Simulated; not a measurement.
# Charge state +1 of Mg_i (void) in Si3N4 (P6_3/m)

How does the lattice of Si3N4 (P6_3/m) respond to Mg_i (void) at charge +1, and which states lie at the filling edge? The model is a cell of 126 host atoms with 1 Mg put in.

Main program and level: unnamed code; plane-wave PAW DFT, PBEsol; relaxation and single points of a defect supercell at fixed charge in a uniform background.

### Step 1. The starting structure

The cell holds 127 atoms: 54 Si, 72 N and 1 Mg. Cell: a = 13.206 Å, b = 13.206 Å, c = 8.731 Å, α = 90.0°, β = 90.0°, γ = 120.0°. It derives from Si3N4 (space group P6_3/m). Nearest the centre at fractional (0.000, 1.000, 0.667): Mg127 at 0.00 Å, N117 at 2.52 Å, N121 at 2.52 Å, N112 at 2.52 Å, N76 at 2.52 Å, N69 at 2.52 Å, N84 at 2.52 Å, Si102 at 2.79 Å. The cell carries charge +1.

The host's dielectric constants go in as inputs: (4.29, 4.29, 4.37) for the electrons alone, (8.29, 8.29, 8.25) with the ions, from a response run on this crystal (DFPT, PBEsol) at that run's own cell.

The cell's shortest repeat is 8.7 Å.

Spin is on, and the cell's moment is fixed at 1 μB.

### Step 2. Relaxation, PBEsol

Random displacements of about 0.05 Å break the site symmetry at the start, so that the relaxation can reach a distorted minimum if there is one. Forces are taken at one point at (¼, ¼, ¼). The cell holds 1 electron fewer than the neutral one, with a uniform background that keeps it neutral on the whole. The electron count is odd, so at least one spin is unpaired; this run locks the moment at 1 μB.

File qp1_M1.relax/input.yaml:

```yaml
crystal:
  lattice:
    - [11.43668588, 6.60297367, 0.0]
    - [-11.43668588, 6.60297367, 0.0]
    - [0.0, 0.0, 8.73076733]
  atoms:
    - { symbol: Si, position: [0.01950046, 0.80655545, 0.25] }
    - { symbol: Si, position: [0.3528338, 0.47322211, 0.25] }
    - { symbol: Si, position: [0.68616713, 0.13988878, 0.25] }
    - { symbol: Si, position: [0.21294502, 0.01950046, 0.08333333] }
    - { symbol: Si, position: [0.54627835, 0.68616713, 0.08333333] }
    - { symbol: Si, position: [0.87961168, 0.3528338, 0.08333333] }
    - { symbol: Si, position: [0.13988878, 0.45372165, 0.08333333] }
    - { symbol: Si, position: [0.47322211, 0.12038832, 0.08333333] }
    - { symbol: Si, position: [0.80655545, 0.78705498, 0.08333333] }
    - { symbol: Si, position: [0.19344455, 0.21294502, 0.25] }
    - { symbol: Si, position: [0.52677789, 0.87961168, 0.25] }
    - { symbol: Si, position: [0.86011122, 0.54627835, 0.25] }
    - { symbol: Si, position: [0.12038832, 0.6471662, 0.25] }
    - { symbol: Si, position: [0.45372165, 0.31383287, 0.25] }
    - { symbol: Si, position: [0.78705498, 0.98049954, 0.25] }
    - { symbol: Si, position: [0.31383287, 0.86011122, 0.08333333] }
    - { symbol: Si, position: [0.6471662, 0.52677789, 0.08333333] }
    - { symbol: Si, position: [0.98049954, 0.19344455, 0.08333333] }
    - { symbol: "N", position: [0.0, 0.66666667, 0.25] }
    - { symbol: "N", position: [0.33333333, 0.33333333, 0.25] }
    - { symbol: "N", position: [0.66666667, 0.0, 0.25] }
    - { symbol: "N", position: [0.0, 0.33333333, 0.08333333] }
    - { symbol: "N", position: [0.33333333, 0.0, 0.08333333] }
    - { symbol: "N", position: [0.66666667, 0.66666667, 0.08333333] }
    - { symbol: "N", position: [0.21345843, 0.45653274, 0.25] }
    - { symbol: "N", position: [0.54679176, 0.12319941, 0.25] }
    - { symbol: "N", position: [0.8801251, 0.78986608, 0.25] }
    - { symbol: "N", position: [0.09025902, 0.8801251, 0.08333333] }
    - { symbol: "N", position: [0.42359235, 0.54679176, 0.08333333] }
    - { symbol: "N", position: [0.75692569, 0.21345843, 0.08333333] }
    - { symbol: "N", position: [0.12319941, 0.57640765, 0.08333333] }
    - { symbol: "N", position: [0.45653274, 0.24307431, 0.08333333] }
    - { symbol: "N", position: [0.78986608, 0.90974098, 0.08333333] }
    - { symbol: "N", position: [0.21013392, 0.09025902, 0.25] }
    - { symbol: "N", position: [0.54346726, 0.75692569, 0.25] }
    - { symbol: "N", position: [0.87680059, 0.42359235, 0.25] }
    - { symbol: "N", position: [0.1198749, 0.21013392, 0.08333333] }
    - { symbol: "N", position: [0.45320824, 0.87680059, 0.08333333] }
    - { symbol: "N", position: [0.78654157, 0.54346726, 0.08333333] }
    - { symbol: "N", position: [0.24307431, 0.78654157, 0.25] }
    - { symbol: "N", position: [0.57640765, 0.45320824, 0.25] }
    - { symbol: "N", position: [0.90974098, 0.1198749, 0.25] }
    - { symbol: Si, position: [0.01950046, 0.80655545, 0.58333333] }
    - { symbol: Si, position: [0.3528338, 0.47322211, 0.58333333] }
    - { symbol: Si, position: [0.68616713, 0.13988878, 0.58333333] }
    - { symbol: Si, position: [0.21294502, 0.01950046, 0.41666667] }
    - { symbol: Si, position: [0.54627835, 0.68616713, 0.41666667] }
    - { symbol: Si, position: [0.87961168, 0.3528338, 0.41666667] }
    - { symbol: Si, position: [0.13988878, 0.45372165, 0.41666667] }
    - { symbol: Si, position: [0.47322211, 0.12038832, 0.41666667] }
    - { symbol: Si, position: [0.80655545, 0.78705498, 0.41666667] }
    - { symbol: Si, position: [0.19344455, 0.21294502, 0.58333333] }
    - { symbol: Si, position: [0.52677789, 0.87961168, 0.58333333] }
    - { symbol: Si, position: [0.86011122, 0.54627835, 0.58333333] }
    - { symbol: Si, position: [0.12038832, 0.6471662, 0.58333333] }
    - { symbol: Si, position: [0.45372165, 0.31383287, 0.58333333] }
    - { symbol: Si, position: [0.78705498, 0.98049954, 0.58333333] }
    - { symbol: Si, position: [0.31383287, 0.86011122, 0.41666667] }
    - { symbol: Si, position: [0.6471662, 0.52677789, 0.41666667] }
    - { symbol: Si, position: [0.98049954, 0.19344455, 0.41666667] }
    - { symbol: "N", position: [0.0, 0.66666667, 0.58333333] }
    - { symbol: "N", position: [0.33333333, 0.33333333, 0.58333333] }
    - { symbol: "N", position: [0.66666667, 0.0, 0.58333333] }
    - { symbol: "N", position: [0.0, 0.33333333, 0.41666667] }
    - { symbol: "N", position: [0.33333333, 0.0, 0.41666667] }
    - { symbol: "N", position: [0.66666667, 0.66666667, 0.41666667] }
    - { symbol: "N", position: [0.21345843, 0.45653274, 0.58333333] }
    - { symbol: "N", position: [0.54679176, 0.12319941, 0.58333333] }
    - { symbol: "N", position: [0.8801251, 0.78986608, 0.58333333] }
    - { symbol: "N", position: [0.09025902, 0.8801251, 0.41666667] }
    - { symbol: "N", position: [0.42359235, 0.54679176, 0.41666667] }
    - { symbol: "N", position: [0.75692569, 0.21345843, 0.41666667] }
    - { symbol: "N", position: [0.12319941, 0.57640765, 0.41666667] }
    - { symbol: "N", position: [0.45653274, 0.24307431, 0.41666667] }
    - { symbol: "N", position: [0.78986608, 0.90974098, 0.41666667] }
    - { symbol: "N", position: [0.21013392, 0.09025902, 0.58333333] }
    - { symbol: "N", position: [0.54346726, 0.75692569, 0.58333333] }
    - { symbol: "N", position: [0.87680059, 0.42359235, 0.58333333] }
    - { symbol: "N", position: [0.1198749, 0.21013392, 0.41666667] }
    - { symbol: "N", position: [0.45320824, 0.87680059, 0.41666667] }
    - { symbol: "N", position: [0.78654157, 0.54346726, 0.41666667] }
    - { symbol: "N", position: [0.24307431, 0.78654157, 0.58333333] }
    - { symbol: "N", position: [0.57640765, 0.45320824, 0.58333333] }
    - { symbol: "N", position: [0.90974098, 0.1198749, 0.58333333] }
    - { symbol: Si, position: [0.01950046, 0.80655545, 0.91666667] }
    - { symbol: Si, position: [0.3528338, 0.47322211, 0.91666667] }
    - { symbol: Si, position: [0.68616713, 0.13988878, 0.91666667] }
    - { symbol: Si, position: [0.21294502, 0.01950046, 0.75] }
    - { symbol: Si, position: [0.54627835, 0.68616713, 0.75] }
    - { symbol: Si, position: [0.87961168, 0.3528338, 0.75] }
    - { symbol: Si, position: [0.13988878, 0.45372165, 0.75] }
    - { symbol: Si, position: [0.47322211, 0.12038832, 0.75] }
    - { symbol: Si, position: [0.80655545, 0.78705498, 0.75] }
    - { symbol: Si, position: [0.19344455, 0.21294502, 0.91666667] }
    - { symbol: Si, position: [0.52677789, 0.87961168, 0.91666667] }
    - { symbol: Si, position: [0.86011122, 0.54627835, 0.91666667] }
    - { symbol: Si, position: [0.12038832, 0.6471662, 0.91666667] }
    - { symbol: Si, position: [0.45372165, 0.31383287, 0.91666667] }
    - { symbol: Si, position: [0.78705498, 0.98049954, 0.91666667] }
    - { symbol: Si, position: [0.31383287, 0.86011122, 0.75] }
    - { symbol: Si, position: [0.6471662, 0.52677789, 0.75] }
    - { symbol: Si, position: [0.98049954, 0.19344455, 0.75] }
    - { symbol: "N", position: [0.0, 0.66666667, 0.91666667] }
    - { symbol: "N", position: [0.33333333, 0.33333333, 0.91666667] }
    - { symbol: "N", position: [0.66666667, 0.0, 0.91666667] }
    - { symbol: "N", position: [0.0, 0.33333333, 0.75] }
    - { symbol: "N", position: [0.33333333, 0.0, 0.75] }
    - { symbol: "N", position: [0.66666667, 0.66666667, 0.75] }
    - { symbol: "N", position: [0.21345843, 0.45653274, 0.91666667] }
    - { symbol: "N", position: [0.54679176, 0.12319941, 0.91666667] }
    - { symbol: "N", position: [0.8801251, 0.78986608, 0.91666667] }
    - { symbol: "N", position: [0.09025902, 0.8801251, 0.75] }
    - { symbol: "N", position: [0.42359235, 0.54679176, 0.75] }
    - { symbol: "N", position: [0.75692569, 0.21345843, 0.75] }
    - { symbol: "N", position: [0.12319941, 0.57640765, 0.75] }
    - { symbol: "N", position: [0.45653274, 0.24307431, 0.75] }
    - { symbol: "N", position: [0.78986608, 0.90974098, 0.75] }
    - { symbol: "N", position: [0.21013392, 0.09025902, 0.91666667] }
    - { symbol: "N", position: [0.54346726, 0.75692569, 0.91666667] }
    - { symbol: "N", position: [0.87680059, 0.42359235, 0.91666667] }
    - { symbol: "N", position: [0.1198749, 0.21013392, 0.75] }
    - { symbol: "N", position: [0.45320824, 0.87680059, 0.75] }
    - { symbol: "N", position: [0.78654157, 0.54346726, 0.75] }
    - { symbol: "N", position: [0.24307431, 0.78654157, 0.91666667] }
    - { symbol: "N", position: [0.57640765, 0.45320824, 0.91666667] }
    - { symbol: "N", position: [0.90974098, 0.1198749, 0.91666667] }
    - { symbol: Mg, position: [0.0, 1.0, 0.666667] }
  host:
    repeats: [1, 1, 3]
    atoms:
      - { symbol: Si, position: [0.01950046, 0.80655545, 0.75] }
      - { symbol: Si, position: [0.3528338, 0.47322211, 0.75] }
      # ... 40 more atoms of the perfect host
total_charge: 1
basis:
  ecutwfc: 420
  xc_grid: 2
hamiltonian:
  xc: pbesol
  pseudopotentials: { kind: paw, paw: { folder: soft_1 }, xc_functional: pbe }
kpoints:
  mp_grid: { grid: [1, 1, 1], shift: [0.25, 0.25, 0.25] }
magnetization:
  spin_polarized: true
  initial_magnetization: 1
  spin_locking: { lock_magnetization: hard }
scf:
  occupations: { method: fixed }
  max_iter: 80
output:
  forces: true
  charged_corrections:
    epsilon: [4.29, 4.29, 4.37]
    static_epsilon: [8.29, 8.29, 8.25]
    defect_position: [0.0, 1.0, 0.666667]
relax:
  f_tol: 0.02
  max_steps: 80
  random_displacement: { amplitude: 0.05, seed: 656 }
checkpoint:
  write: "../qp1_M1.relax.run"
  compress: false
  write_wavefunctions: true
  write_every: 100000
```

The run is started by

```console
$ dft run input.yaml --threads 4 --pin off --max-ram 15073MiB --backend cpu --events-out ev --progress --plain --runs-dir out
```

Numbers of over 12 decimals in the logs are rounded to 6 here.

The program printed:

```text
[... repeated set-up lines and file paths are left out, and long positions are rounded to six places ...]
Engine: dft, aarch64-unknown-linux-gnu
Pseudopotentials: kind: paw
Pseudopotential: Si, paw, valence charge 4, recommended cutoff 420 eV (normal), soft_1/Si.paw
Pseudopotential: N, paw, valence charge 5, recommended cutoff 420 eV (normal), soft_1/N.paw
Pseudopotential: Mg, paw, valence charge 10, recommended cutoff 420 eV (normal), soft_1/Mg.paw
Functional definition: PBEsol
  exchange = pbesol_x
  correlation = pbesol_c
Crystal: 127 atoms, lattice volume = 1318.628 Å³
Basis set: ecut = 420 eV, 25805 PW (Γ), exchange–correlation on 180×180×120 points (8 copies of the dense FFT grid, shifted against one another)
Bands: 420, of which v1, the nominal top of the filled ones, is band 293 counted from 1 (292 counted from 0)
Symmetry: 1 space group operations
k-points: 1
Non-local potential: Si, projectors of the file, l = 0: 2, l = 1: 2, l = 2: 1
Non-local potential: N, projectors of the file, l = 0: 2, l = 1: 2, l = 2: 1
Non-local potential: Mg, projectors of the file, l = 0: 3, l = 1: 2, l = 2: 1
PAW form: soft (Blöchl's): semilocal exchange-correlation on the pseudo side does not see the compensation charge
PAW frozen core: Si, regenerated for the run's functional, and the local potential with it (the file was generated under x = pbe(κ = 0.804, μ = 0.219515), c = pbe(β = 0.066725))
PAW frozen core: N, regenerated for the run's functional, and the local potential with it (the file was generated under x = pbe(κ = 0.804, μ = 0.219515), c = pbe(β = 0.066725))
PAW frozen core: Mg, regenerated for the run's functional, and the local potential with it (the file was generated under x = pbe(κ = 0.804, μ = 0.219515), c = pbe(β = 0.066725))
PAW one-centre angular grid: Si, 110 points (default); XC on 64 Gauss nodes
PAW one-centre angular grid: N, 110 points (default); XC on 64 Gauss nodes
PAW one-centre angular grid: Mg, 110 points (default); XC on 64 Gauss nodes
Initial density: superposition of atomic densities (chi_scale 0.1, normalization cell, long waves kept (reshape's long-wave potential 0.44 eV rms))
Starting moments: Σ|m| = 1 μB on 127 of 127 sites
Initial wavefunctions: pseudopotential atomic-orbital guess
Functional: x = pbesol(κ = 0.804, μ = 0.123457), c = pbesol(β = 0.046)
SCF iter   1: F=—  HF=-62976.620311 eV  |F-HF|=—  |Δ(HF+E_count)|=         —  Δρ=7.43e-2 (↑7.42e-2 ↓7.43e-2)  dr2=3.07e2  dr2_m=6.25e-2  M=1.000 μB ∫|m|=1.026 μB  β_m=0.30  ethr=3.10e-3  ⟨swp⟩=7.0  Hψ=3336  notcnv=0  defer=240
preconditioner: auto → Resta (q_TF=auto, 2.383 Å⁻¹)  ε∞=3.6  [insulator: Δε(μ)=1.753 eV  Ē_g=15.312 eV  n_scr=282 (ndim 8)  ℏωp=24.6 eV  f_vac=0.008  ε∞_Penn≈3.6]
spin=Collinear: Resta preconditioning applied to the charge; magnetization (m = ρ↑ − ρ↓) channel mixes plain (no charge-response kernel on spin).
SCF iter   2: F=—  HF=-62902.342878 eV  |F-HF|=—  |Δ(HF+E_count)|=    7.43e1  Δρ=3.81e-2 (↑3.80e-2 ↓3.81e-2)  dr2=7.91e1  dr2_m=2.83e-2  M=1.000 μB ∫|m|=1.020 μB  β_m=0.44  ethr=3.10e-3  ⟨swp⟩=3.0  Hψ=1456  notcnv=0  defer=248
SCF iter   3: F=—  HF=-62879.813044 eV  |F-HF|=—  |Δ(HF+E_count)|=    2.25e1  Δρ=1.39e-2 (↑1.39e-2 ↓1.39e-2)  dr2=5.64e0  dr2_m=2.90e-3  M=1.000 μB ∫|m|=1.052 μB  β_m=0.69  ethr=3.10e-3  ⟨swp⟩=4.0  Hψ=1661  notcnv=0  defer=245
SCF iter   4: F=—  HF=-62878.909918 eV  |F-HF|=—  |Δ(HF+E_count)|=   9.03e-1  Δρ=2.00e-3 (↑2.00e-3 ↓1.96e-3)  dr2=1.49e-1  dr2_m=2.32e-4  M=1.000 μB ∫|m|=1.048 μB  β_m=0.77  ethr=9.64e-4  ⟨swp⟩=4.0  Hψ=1332  notcnv=0  defer=251
SCF iter   5: F=—  HF=-62878.927537 eV  |F-HF|=—  |Δ(HF+E_count)|=   1.76e-2  Δρ=6.32e-4 (↑6.17e-4 ↓6.32e-4)  dr2=2.33e-2  dr2_m=1.68e-5  M=1.000 μB ∫|m|=1.042 μB  β_m=0.80  ethr=2.54e-5  ⟨swp⟩=3.5  Hψ=1244  notcnv=0  defer=251
[...]
Magnetization: 1.0000 μB (293.0000 up, 292.0000 down)
Absolute magnetization: 1.0403 μB (∫|ρ↑−ρ↓|, with the PAW one-centre terms)
Spin contamination: 0.0021 ħ² per cell (⟨S²⟩ above its minimum at these occupations)
Per-site moments (μB) at R_I (Å): [(0.000278654, 0.713791), (4.790891232864702e-5, 0.715391), (0.000190576, 0.715286), [... 124 left out ...]
Free energy (F): -62883.843459 eV
Harris-Foulkes:  -62883.843459 eV  (|F-HF|=6.11e-10)
Internal energy: -62883.843459 eV  (E = F + TS)
E sigma→0 (E₀):  -62883.843459 eV
Fermi energy:    11.764717 (↑ 11.764717, ↓ 8.031006) eV
--- Per-component energies (eV) ---
  E_band       = 241.452621
  E_kinetic    = 12012.299797
  E_local      = -19646.436362  (includes V_loc(G=0)·N_el)
  E_nonlocal   = 3866.450798
  E_hartree    = 6903.876086
  E_xc         = -7393.633878
  E_vxc        = -8157.415641  (∫ρ·V_xc dr)
  E_paw        = -36084.785529  (= ΣΔE_a)
  E_vpaw       = -1641.262537  (= ΣTr[D̂ρ^β])
  E_aug_tail   = 0.064349  (compensation charges beyond the density's cutoff)
  E_ewald      = -22545.464976
  E_core_change = 3.786255  (= ΣΔE_core)
  E_smearing   = -0.000000  (= −TS)
  E_closure    = 0.000000  (closes the sum)
  E_deformation_potential = 16.462186  (in the stress; not in F)
  Σ components = -62883.843459   (vs F -62883.843459, Δ=0.00e0)
--- Forces (eV/Å), atoms counted from 1 ---
  atom   1  Si     0.00096382     0.00149679     0.00031940
  atom   2  Si     0.00017198     0.00064000    -0.00009733
  [... 66 atoms left out ...]
  atom  69  N      0.00436681     0.00292454     0.00388982
  [... 6 atoms left out ...]
  atom  76  N     -0.00035323    -0.00328760     0.00052105
  [... 7 atoms left out ...]
  atom  84  N      0.00685918     0.00103823     0.00502572
  [... 3 atoms left out ...]
  atom  88  Si    -0.00147486     0.00073000     0.00026373
  [... 4 atoms left out ...]
  atom  93  Si    -0.00021293     0.00154998    -0.00186566
  [... 8 atoms left out ...]
  atom 102  Si    -0.00028058     0.00025133    -0.00035230
  [... 9 atoms left out ...]
  atom 112  N     -0.00549707    -0.00171361    -0.00497472
  [... 4 atoms left out ...]
  atom 117  N      0.00027488     0.00371325    -0.00357865
  [... 3 atoms left out ...]
  atom 121  N     -0.00335536    -0.00170744    -0.00021794
  [... 5 atoms left out ...]
  atom 127  Mg    -0.00064224    -0.00021102     0.00099420
  max |Σ_I F_I| component: 4.85e-5 eV/Å
--- Charged-cell corrections in eV (Makov–Payne, q = +1.000 e, ε = [8.290, 8.290, 8.250]) ---
  F (periodic)     = -62883.843459  (uncorrected; the corrections below are reported, never added to it)
  E_corr1          = +0.218289  (monopole, q²α_M/2ε̄L, of the cell on which ε is isotropic)
  F Makov-Payne    = -62883.625170  (F + E_corr1; no measured alignment; for a localised charge, not one spread in a band: unchecked)
  no potential alignment in this run, which stands beside a crystal: run the host's input off dft write-host-input, and read the two finished runs by dft place-levels (neither reads a slab, a wire or a sheet, whose cell leaves a vacuum)
--- Band table (eV) ---
  k-point 0 ↑: bands = ["-65.8547", "-32.8194", "-32.8192", "-32.8070", [... 412 left out ...] "17.2709", "17.3038", "17.3247", "17.3322"]
  k-point 0 ↓: bands = ["-65.7634", "-32.7198", "-32.7195", "-32.6907", [... 412 left out ...] "17.2850", "17.3122", "17.3343", "17.3390"]
--- Relaxed structure (5 steps of the walk, 5 accepted, 0 SCFs on fresh bases) ---
  F+E_penalty+E_count = -62883.84345940 eV   max|allowed force component| = 6.859e-3 eV/Å
  atoms:
    - { symbol: Si, position: [0.019558, 0.806282, 0.250165] }
    - { symbol: Si, position: [0.352611, 0.473089, 0.250469] }
    [... 66 atoms left out ...]
    - { symbol: N, position: [0.881392, 0.790225, 0.585665] }
    [... 6 atoms left out ...]
    - { symbol: N, position: [0.209193, 0.090709, 0.585672] }
    [... 7 atoms left out ...]
    - { symbol: N, position: [0.908712, 0.118097, 0.585660] }
    [... 3 atoms left out ...]
    - { symbol: Si, position: [0.218326, 0.020952, 0.752218] }
    [... 4 atoms left out ...]
    - { symbol: Si, position: [0.802525, 0.781143, 0.752222] }
    [... 8 atoms left out ...]
    - { symbol: Si, position: [0.978481, 0.196942, 0.752218] }
    [... 9 atoms left out ...]
    - { symbol: N, position: [0.090772, 0.881304, 0.748965] }
    [... 4 atoms left out ...]
    - { symbol: N, position: [0.790357, 0.908651, 0.748996] }
    [... 3 atoms left out ...]
    - { symbol: N, position: [0.118140, 0.209082, 0.748954] }
    [... 5 atoms left out ...]
    - { symbol: Mg, position: [-0.000166, 0.999670, 0.666618] }
[key lines of the parts left out:]
SCF converged after 8 iterations
```

Run time: 5.9 min. Hardware: 4 threads of Arm Neoverse V1, shared host; peak memory 5.6 GiB; 23 min of CPU time.

Step by step:

```tsv
step	energy less that of the first step (eV)	largest force component (eV/Å)
1	0.0000	3.0547
2	-3.2584	1.6589
3	-4.9009	0.0679
4	-4.9042	0.0247
5	-4.9050	0.0069
```

The atoms that moved most (Å, from the sites as typed, ahead of the random displacement, the mean shift of all atoms taken out):

```tsv
atom	dx	dy	dz	length
Si43	0.065	-0.014	-0.014	0.067
Si52	-0.020	0.063	-0.014	0.067
Si57	-0.044	-0.049	-0.013	0.067
Si102	-0.064	0.013	0.014	0.067
Si88	0.044	0.049	0.014	0.067
Si93	0.020	-0.062	0.014	0.067
N61	0.027	-0.018	0.001	0.033
N63	-0.029	-0.014	0.001	0.033
```

The largest force component ends at 0.0069 eV/Å, within the tolerance of 0.02 eV/Å. The energy fell by 4.91 eV, counted from the randomly displaced start.

Neighbours of Mg127 at the end:

```tsv
atom	distance (Å)
N76	2.503
N69	2.504
N84	2.505
N112	2.506
N121	2.507
N117	2.508
Si43	2.853
Si52	2.853
Si57	2.854
Si88	2.855
Si93	2.856
Si102	2.856
```

[end of part 1 of 2]

[Logs are printed without paths, hosts, clocks, repeated set-up lines and the standing remarks that a program may print on its own settings, such as how far it seeks lower states.]

[Hosts, paths, dates, database ids (printed as entryN), source tags and the programs' standing remarks are cut or masked in the printed files.]

[A defect's name tells the site on which it was built; relaxed atoms can leave that site.]

[For some hosts the program warned that the k-mesh of the response run may be too coarse for force constants and the static dielectric constant; such warnings are not shown here.]
